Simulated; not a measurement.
## Monolayer LaGeI: surface electronic structure

Aim: the bands that angle-resolved photoemission would see on monolayer LaGeI, and the vacuum level.

Main program and level: unnamed code; DFT, PBEsol+U, plane-wave PAW, default files, scalar-relativistic, in the first sound run; inputs show where later runs differ.

## Step 1: Starting point

The structure is trigonal, space group P-3m1 (No. 164). The conventional cell has a = 4.406 Å, b = 4.406 Å, c = 11.921 Å, α = 90.00°, β = 90.00°, γ = 120.00°. Nearest to La lie 6 Ge at 3.20 to 3.34 Å and 3 I at 3.31 Å. Nearest to I lie 3 La at 3.31 Å. Nearest to Ge lie 3 Ge at 2.55 Å. Farther neighbours and most contacts between anions are not listed.

## Step 2: The crystal that the slab is cut from

The crystal itself, as given and without relaxation, is the reference for what the surface changes.

Input file input.yaml:

```yaml
crystal:
  lattice:
    - [4.4055501736, 0.0, 0.0]
    - [-2.2027750868, 3.815318368, 0.0]
    - [0.0, 0.0, 11.92073994]
  atoms:
    - { symbol: La, position: [0.0, 0.0, 0.82797586] }
    - { symbol: La, position: [0.0, 0.0, 0.17202414] }
    - { symbol: I, position: [0.3333333333, 0.6666666667, 0.3496391] }
    - { symbol: I, position: [0.6666666667, 0.3333333333, 0.6503609] }
    - { symbol: Ge, position: [0.6666666667, 0.3333333333, 0.00923109] }
    - { symbol: Ge, position: [0.3333333333, 0.6666666667, 0.99076891] }
kpoints:
  mp_grid: { grid: [6, 6, 2] }
scf:
  occupations: { method: fermi_dirac, width: 0.05 }
  n_extra_bands: 4
hamiltonian:
  xc: pbesol
  pseudopotentials: { kind: paw }
  hubbard: [{ species: La, l: f, u_eff: 6 }]
output:
  forces: true
  stress: true
```

On the command line:

```console
> dft run input.yaml --threads 4 --pin off --max-ram 12288MiB --backend cpu --events-out ev --progress --plain --runs-dir out
```

Numbers of over 12 decimals in the logs are rounded to 6 here.

The log of the run:

```text
La: projections on atomic orbitals take those of the free atom [Kr 4d10] 4f0 5s2 5p6 5d1 6s2, of charge +0.00 (hamiltonian.pseudopotentials.projection_atoms); the dataset's partial waves leave at most 1.9e-5 of an orbital's norm unspanned inside its sphere
I: projections on atomic orbitals take those of the free atom [Kr] 4d10 5s2 5p5, of charge +0.00 (hamiltonian.pseudopotentials.projection_atoms); the dataset's partial waves leave at most 9.4e-6 of an orbital's norm unspanned inside its sphere
Ge: projections on atomic orbitals take those of the free atom [Ar] 3d10 4s2 4p2, of charge +0.00 (hamiltonian.pseudopotentials.projection_atoms); the dataset's partial waves leave at most 1.2e-6 of an orbital's norm unspanned inside its sphere
scf.n_extra_bands = 4 over 42 filled bands (N_el = 84.0): the run solves 46 bands
Engine: dft, x86_64-unknown-linux-gnu
Pseudopotentials: kind: paw
Pseudopotential: La, paw, valence charge 11, recommended cutoff 420 eV (normal), La.paw
Pseudopotential: I, paw, valence charge 17, recommended cutoff 420 eV (normal), I.paw
Pseudopotential: Ge, paw, valence charge 14, recommended cutoff 420 eV (normal), Ge.paw
Functional definition: PBEsol
  exchange = pbesol_x
  correlation = pbesol_c
Crystal: 6 atoms, lattice volume = 200.371 Å³
Basis set: ecut = 420 eV, 3945 PW (Γ), exchange–correlation on 60×60×160 points (8 copies of the dense FFT grid, shifted against one another)
Bands: 46, of which v1, the nominal top of the filled ones, is band 42 counted from 1 (41 counted from 0)
Symmetry: 12 space group operations
Space group: P-3m1 (ITA 164), of the structure as read, at distance tolerance 5.9e-5 Å
k-points: 14 of 72
Non-local potential: La, projectors of the file, l = 0: 3, l = 1: 2, l = 2: 2, l = 3: 3
Non-local potential: I, projectors of the file, l = 0: 2, l = 1: 2, l = 2: 2, l = 3: 2
Non-local potential: Ge, projectors of the file, l = 0: 2, l = 1: 2, l = 2: 3, l = 3: 1
PAW form: soft (Blöchl's): semilocal exchange-correlation on the pseudo side does not see the compensation charge
PAW frozen core: La, regenerated for the run's functional, and the local potential with it (the file was generated under x = pbe(κ = 0.804, μ = 0.219515), c = pbe(β = 0.066725))
PAW frozen core: I, regenerated for the run's functional, and the local potential with it (the file was generated under x = pbe(κ = 0.804, μ = 0.219515), c = pbe(β = 0.066725))
PAW frozen core: Ge, regenerated for the run's functional, and the local potential with it (the file was generated under x = pbe(κ = 0.804, μ = 0.219515), c = pbe(β = 0.066725))
PAW one-centre angular grid: La, 590 points (default); XC on 64 Gauss nodes
PAW one-centre angular grid: I, 590 points (default); XC on 64 Gauss nodes
PAW one-centre angular grid: Ge, 590 points (default); XC on 64 Gauss nodes
Initial density: superposition of atomic densities (chi_scale 0.1, normalization cell, long waves of neutral atoms (reshape's long-wave potential 2.31 eV rms, cloud 3.46 Å wide))
Initial wavefunctions: pseudopotential atomic-orbital guess
Functional: x = pbesol(κ = 0.804, μ = 0.123457), c = pbesol(β = 0.046)
SCF iter   1: F=—  HF=-35720.917171 eV  |F-HF|=—  |Δ(HF+E_count)|=         —  Δρ=1.03e-1  dr2=3.12e2  ethr=3.10e-3  ⟨swp⟩=9.5  Hψ=2700  notcnv=0
preconditioner: auto → LDOS  [metal: Δε(μ)=0.054 eV  Ē_g=5.386 eV  σ=0.050 eV  W_gap=0.26  n_scr=50 (ndim 8)  ℏωp=13.9 eV  f_vac=0.088  D(μ)=6.60/eV (n_scr^D=50)  β→1.0]
SCF iter   2: F=—  HF=-35701.801448 eV  |F-HF|=—  |Δ(HF+E_count)|=    1.91e1  Δρ=3.28e-2  dr2=7.04e0  ethr=3.10e-3  ⟨swp⟩=5.9  Hψ=2358  notcnv=0  defer=2
SCF iter   3: F=—  HF=-35700.880632 eV  |F-HF|=—  |Δ(HF+E_count)|=   9.21e-1  Δρ=1.78e-2  dr2=9.61e-1  ethr=3.10e-3  ⟨swp⟩=5.1  Hψ=1614  notcnv=0  defer=2
SCF iter   4: F=—  HF=-35700.429975 eV  |F-HF|=—  |Δ(HF+E_count)|=   4.51e-1  Δρ=7.14e-3  dr2=3.28e-1  ethr=1.14e-3  ⟨swp⟩=4.1  Hψ=1494  notcnv=0
SCF iter   5: F=—  HF=-35700.337721 eV  |F-HF|=—  |Δ(HF+E_count)|=   9.23e-2  Δρ=2.00e-3  dr2=5.34e-2  ethr=3.91e-4  ⟨swp⟩=4.3  Hψ=1255  notcnv=0  defer=3
SCF iter   6: F=—  HF=-35700.330372 eV  |F-HF|=—  |Δ(HF+E_count)|=   7.35e-3  Δρ=1.01e-3  dr2=9.75e-3  ethr=6.35e-5  ⟨swp⟩=3.9  Hψ=888  notcnv=0  defer=1
SCF iter   7: F=—  HF=-35700.328526 eV  |F-HF|=—  |Δ(HF+E_count)|=   1.85e-3  Δρ=3.90e-4  dr2=2.89e-3  ethr=1.16e-5  ⟨swp⟩=3.0  Hψ=1297  notcnv=0
SCF iter   8: F=—  HF=-35700.328107 eV  |F-HF|=—  |Δ(HF+E_count)|=   4.19e-4  Δρ=1.69e-4  dr2=3.31e-4  ethr=3.44e-6  ⟨swp⟩=2.0  Hψ=771  notcnv=0
SCF iter   9: F=—  HF=-35700.328035 eV  |F-HF|=—  |Δ(HF+E_count)|=   7.14e-5  Δρ=3.46e-5  dr2=1.60e-5  ethr=3.94e-7  ⟨swp⟩=2.5  Hψ=984  notcnv=0
SCF iter  10: F=—  HF=-35700.328118 eV  |F-HF|=—  |Δ(HF+E_count)|=   8.23e-5  Δρ=1.04e-5  dr2=4.43e-7  ethr=1.90e-8  ⟨swp⟩=2.7  Hψ=1133  notcnv=0
SCF iter  11: F=-35700.328118 eV  HF=-35700.328118 eV  |F-HF|=7.17e-9  |Δ(HF+E_count)|=   5.54e-8  Δρ=2.94e-6  dr2=2.08e-8  ethr=1.19e-10  ⟨swp⟩=6.1  Hψ=2914  notcnv=0
SCF 1 converged in 11 iterations: F = -35700.328118 eV  dr2 = 2.08e-8
  greatest PAW one-centre occupation: 0.999 electrons in one spin orbital (limit 2), on the I atom at site 3 (counted from 0), in its partial waves of l = 2
SCF converged after 11 iterations
Free energy (F): -35700.328118 eV
Harris-Foulkes:  -35700.328118 eV  (|F-HF|=7.17e-9)
Internal energy: -35700.313878 eV  (E = F + TS)
E sigma→0 (E₀):  -35700.320998 eV
Entropy (-TS):   -0.014239 eV (-2.373 meV/atom)
Fermi energy:    8.715595 eV
--- Per-component energies (eV) ---
  E_band       = -1143.964252
  E_kinetic    = 985.758338
  E_local      = -11683.021666  (includes V_loc(G=0)·N_el)
  E_nonlocal   = 850.281334
  E_hartree    = 5485.072975
  E_xc         = -682.681841
  E_vxc        = -682.848443  (∫ρ·V_xc dr)
  E_hubbard    = 0.389489  (on-site DFT+U / exact-exchange correction)
  E_vhub       = 0.387382  (the Hubbard potential's part of the band-sum identity)
  E_paw        = -24084.177357  (= ΣΔE_a)
  E_vpaw       = -1584.662523  (= ΣTr[D̂ρ^β])
  E_aug_tail   = 0.000529  (compensation charges beyond the density's cutoff)
  E_ewald      = -6574.934855
  E_core_change = 2.999176  (= ΣΔE_core)
  E_smearing   = -0.014239  (= −TS)
  E_closure    = 0.000000  (closes the sum)
  Σ components = -35700.328118   (vs F -35700.328118, Δ=0.00e0)
--- Forces (eV/Å), atoms counted from 1 ---
  atom   1  La     0.00000000    -0.00000000     0.03033800
  atom   2  La     0.00000000     0.00000000    -0.03033800
  atom   3  I     -0.00000000     0.00000000    -0.16547822
  atom   4  I      0.00000000    -0.00000000     0.16547822
  atom   5  Ge     0.00000000     0.00000000     0.02098523
  atom   6  Ge     0.00000000    -0.00000000    -0.02098523
  max |Σ_I F_I| component: 2.78e-17 eV/Å
--- Stress (GPa, compression-positive) ---
       -0.847460       0.000000       0.000000
       -0.000000      -0.847460       0.000000
        0.000000       0.000000      -1.347465
  P = ⅓ Tr σ = -1.0141 GPa (-10.141 kbar)
Occupation matrices written to <dir>
```

The job ended after 2.7 s (4 threads of AMD EPYC 9R14 (Zen 4), shared host; peak memory 0.92 GiB).

Reading the cycles: dr2 is the Hartree energy of the density residual (eV), the measure of convergence; HF is the Harris–Foulkes estimate of the energy, which meets the free energy F at convergence.

Numbers from this step:

```
free energy             : -35700.3281 eV
energy at zero smearing : -35700.3210 eV
smearing term TS        : 0.01424 eV
Fermi energy            : 8.716 eV
symmetry operations     : 12
pressure                : -1.014 GPa
```

The largest force, 0.17 eV/Å, shows that the atoms would still move at this level, mesh and basis.

## Step 3: Relaxing the atoms

System of this step: LaGeI. The cell holds 6 atoms: 2 I, 2 La and 2 Ge. Cell: a = 4.406 Å, b = 4.406 Å, c = 23.336 Å, α = 90.0°, β = 90.0°, γ = 120.0°. It derives from LaGeI. How the cell was made: sheets cut from a layered crystal; 1 sheet. Regions: L1, 1 atom (1 I); L2, 1 atom (1 La); L3, 2 atoms (2 Ge); rest, 2 atoms (1 La and 1 I). Vacuum lies along c.

Levels and vacuum steps follow bond lengths, so the atoms are relaxed first. A dispersion term is on.

Input file input.yaml:

```yaml
crystal:
  lattice:
    - [4.405550174, 0.0, 0.0]
    - [-2.202775087, 3.815318368, 0.0]
    - [0.0, 0.0, 23.3359135679]
  atoms:
    - { symbol: I, position: [0.333333333, 0.666666667, 0.678606969] }
    - { symbol: La, position: [0.0, 0.0, 0.587875498] }
    - { symbol: Ge, position: [0.666666667, 0.333333333, 0.50471554] }
    - { symbol: Ge, position: [0.333333333, 0.666666667, 0.49528446] }
    - { symbol: La, position: [0.0, 0.0, 0.412124502] }
    - { symbol: I, position: [0.666666667, 0.333333333, 0.321393031] }
kpoints:
  mp_grid: { grid: [12, 12, 1] }
scf:
  occupations: { method: fermi_dirac, width: 0.05 }
  n_extra_bands: 8
hamiltonian:
  xc: pbesol
  pseudopotentials: { kind: paw }
  dispersion: d3bj
  hubbard: [{ species: La, l: f, u_eff: 6 }]
output:
  forces: true
  write_potential: true
  volumetric_format: []
relax:
  f_tol: 0.03
  max_steps: 45
```

The log of the run:

```text
[...]
Crystal: 6 atoms, lattice volume = 392.243 Å³
Basis set: ecut = 420 eV, 7727 PW (Γ), exchange–correlation on 60×60×320 points (8 copies of the dense FFT grid, shifted against one another)
Bands: 50, of which v1, the nominal top of the filled ones, is band 42 counted from 1 (41 counted from 0)
Symmetry: 12 space group operations
[...]
k-points: 19 of 144
[...]
SCF iter   1: F=—  HF=-35703.213240 eV  |F-HF|=—  |Δ(HF+E_count)|=         —  Δρ=1.52e-2  dr2=5.84e0  ethr=3.10e-3  ⟨swp⟩=11.2  Hψ=4113  notcnv=0
[...]
SCF iter   7: F=-35702.125956 eV  HF=-35702.125963 eV  |F-HF|=7.28e-6  |Δ(HF+E_count)|=   9.93e-6  Δρ=3.35e-5  dr2=5.03e-6  ethr=2.68e-8  ⟨swp⟩=13.9  Hψ=10051  notcnv=0
SCF 1 converged in 7 iterations: F = -35702.125956 eV  dr2 = 5.03e-6
[...]
relax step   1: F+E_penalty+E_count = -35702.12595597 eV  Δ(F+E_penalty+E_count) = +0.000e0 eV  max|allowed force component| = 2.969e-1 eV/Å  Δτ_max = 0.0000 Å  (7 SCF iters, dr2 threshold 2.25e-5 eV, accepted)
[...]
iter 1 solved again at ethr=1.10e-4 eV; its pass at ethr=3.10e-3 eV (dr2=9.24e-2 eV) is discarded
[...]
SCF iter   6: F=-35702.112566 eV  HF=-35702.112568 eV  |F-HF|=2.20e-6  |Δ(HF+E_count)|=   1.36e-5  Δρ=2.32e-5  dr2=4.12e-6  ethr=6.56e-9  ⟨swp⟩=11.4  Hψ=8914  notcnv=0
SCF 2 converged in 6 iterations: F = -35702.112566 eV  dr2 = 4.12e-6
relax step   2: F+E_penalty+E_count = -35702.11256570 eV  Δ(F+E_penalty+E_count) = +1.339e-2 eV  max|allowed force component| = 6.343e-1 eV/Å  Δτ_max = 0.1949 Å  (6 SCF iters, dr2 threshold 5.51e-6 eV, rejected (line search))
SCF iter   1: F=—  HF=-35702.167327 eV  |F-HF|=—  |Δ(HF+E_count)|=         —  Δρ=2.60e-3  dr2=2.84e-2  ethr=4.29e-4  ⟨swp⟩=6.8  Hψ=2536  notcnv=0  defer=30
[...]
SCF iter   8: F=-35702.160682 eV  HF=-35702.160682 eV  |F-HF|=6.54e-9  |Δ(HF+E_count)|=   4.81e-8  Δρ=1.28e-6  dr2=6.29e-9  ethr=1.19e-10  ⟨swp⟩=10.8  Hψ=7460  notcnv=0
SCF 3 converged in 8 iterations: F = -35702.160682 eV  dr2 = 6.29e-9
relax step   3: F+E_penalty+E_count = -35702.16068211 eV  Δ(F+E_penalty+E_count) = -3.473e-2 eV  max|allowed force component| = 6.227e-2 eV/Å  Δτ_max = 0.0950 Å  (8 SCF iters, accepted)
SCF iter   1: F=—  HF=-35702.162063 eV  |F-HF|=—  |Δ(HF+E_count)|=         —  Δρ=4.22e-4  dr2=9.53e-4  ethr=9.70e-6  ⟨swp⟩=3.2  Hψ=1939  notcnv=0  defer=29
[...]
SCF iter   6: F=-35702.161968 eV  HF=-35702.161968 eV  |F-HF|=1.52e-8  |Δ(HF+E_count)|=   1.32e-7  Δρ=2.11e-6  dr2=3.56e-8  ethr=1.19e-10  ⟨swp⟩=11.6  Hψ=7777  notcnv=0
SCF 4 converged in 6 iterations: F = -35702.161968 eV  dr2 = 3.56e-8
relax step   4: F+E_penalty+E_count = -35702.16196775 eV  Δ(F+E_penalty+E_count) = -1.286e-3 eV  max|allowed force component| = 3.530e-3 eV/Å  Δτ_max = 0.0190 Å  (6 SCF iters, accepted)
NSCF: frozen V_eff on 19 k-points
the band table was solved once a step of the walk had ended and its energy, with any forces and stress, was formed, with the checks that follow a solve (4663 applications of the Hamiltonian). They found nothing against the state; the energy, forces and stress were not computed again (output.eigenvalues in the input reference)
WARN: The output density's exchange-correlation potential varies sharply where the density is thin. Do not read a vacuum level from v_tot or v_xc, or from such a field of the output density. On a cell that repeats whose density bears no net charge and no dipole along the vacuum's axis use v_es (v_loc + v_h of the components); under efield.dipole_correction with no amplitude use v_es + v_field, which holds any externa [...]
SCF converged after 6 iterations
Free energy (F): -35702.161968 eV
[...]
Internal energy: -35702.144431 eV  (E = F + TS)
E sigma→0 (E₀):  -35702.153199 eV
Entropy (-TS):   -0.017537 eV (-2.923 meV/atom)
Fermi energy:    2.471630 eV
[...]
--- Forces (eV/Å), atoms counted from 1 ---
  atom   1  I     -0.00000000    -0.00000000     0.00135224
  atom   2  La     0.00000000    -0.00000000     0.00137005
  atom   3  Ge    -0.00000000    -0.00000000     0.00352987
  atom   4  Ge     0.00000000     0.00000000    -0.00352987
  atom   5  La     0.00000000     0.00000000    -0.00137005
  atom   6  I     -0.00000000     0.00000000    -0.00135224
  max |Σ_I F_I| component: 3.70e-17 eV/Å
--- Band table (eV; the first three rows and the last of 19) ---
  k-point 0: bands = [... 38 lower, 0.0349, 0.0349, 0.2534, 2.1578, 2.2344, 2.2344, 3.5405, 3.5405, ... 4 higher]
  k-point 1: bands = [... 38 lower, -0.0964, -0.0243, 0.7562, 1.9923, 2.4479, 2.5073, 3.2507, 3.5769, ... 4 higher]
  k-point 2: bands = [... 38 lower, -0.3261, 0.0871, 1.1990, 2.0020, 2.6101, 2.9449, 3.4052, 3.7197, ... 4 higher]
  k-point 18: bands = [... 38 lower, -0.9973, 0.6030, 0.6030, 3.3329, 3.3329, 3.8638, 4.7830, 4.7830, ... 4 higher]
Occupation matrices written to <dir>
--- Relaxed structure (4 steps of the walk, 3 accepted, 0 SCFs on fresh bases) ---
  F+E_penalty+E_count = -35702.16196775 eV   max|allowed force component| = 3.530e-3 eV/Å
  atoms:
    - { symbol: I, position: [0.333333, 0.666667, 0.673721] }
    - { symbol: La, position: [0, 0, 0.586032] }
    - { symbol: Ge, position: [0.666667, 0.333333, 0.504497] }
    - { symbol: Ge, position: [0.333333, 0.666667, 0.495503] }
    - { symbol: La, position: [0, 0, 0.413968] }
    - { symbol: I, position: [0.666667, 0.333333, 0.326279] }
```

Elapsed: 18 s, on 4 threads; peak memory 1.3 GiB; 68 s of CPU time.

Step by step:

| step | energy less that of the first step (eV) | largest force component (eV/Å) |
| --- | --- | --- |
| 1 | 0.0000 | 0.2969 |
| 2 | 0.0134 | 0.6343 |
| 3 | -0.0347 | 0.0623 |
| 4 | -0.0360 | 0.0035 |

Relaxation step 2 was tried and not accepted.

The run keeps the 12 symmetry operations that it works with, so distortions that break them were not tested.

The atoms that moved most (Å):

| atom | dx | dy | dz | length |
| --- | --- | --- | --- | --- |
| I6 | 0.000 | 0.000 | 0.114 | 0.114 |
| I1 | 0.000 | 0.000 | -0.114 | 0.114 |
| La5 | 0.000 | 0.000 | 0.043 | 0.043 |
| La2 | 0.000 | 0.000 | -0.043 | 0.043 |
| Ge3 | 0.000 | 0.000 | -0.005 | 0.005 |
| Ge4 | 0.000 | 0.000 | 0.005 | 0.005 |

Final coordinates:

```xyz
6
Lattice="4.4056 0.0000 0.0000 -2.2028 3.8153 0.0000 0.0000 0.0000 23.3359" Properties=species:S:1:pos:R:3
I     0.0000    2.5435   15.7219
La    0.0000    0.0000   13.6756
Ge    2.2028    1.2718   11.7729
Ge    0.0000    2.5435   11.5630
La    0.0000    0.0000    9.6603
I     2.2028    1.2718    7.6140
```

Numbers from this step:

| Property | Result |
| --- | --- |
| free energy | -35702.1620 eV |
| energy at zero smearing | -35702.1532 eV |
| smearing term TS | 0.01754 eV |
| Fermi energy | 2.472 eV |
| work function, upper face | 4.211 eV |
| work function, lower face | 4.211 eV |

The relaxation ends 6.0 meV an atom lower, with a largest force component of 0.0035 eV/Å.

[end of part 1 of 5]

[Logs are printed without paths, hosts, clocks, repeated set-up lines and the standing remarks that a program may print on its own settings, such as how far it seeks lower states.]

[Hosts, paths, dates, database ids (printed as entryN), source tags and the programs' standing remarks are cut or masked in the printed files.]

[Maps of the electrostatic potential energy from the program leave out the sawtooth potential of an applied field or a dipole correction, so their vacuum need not be flat; work functions include it.]
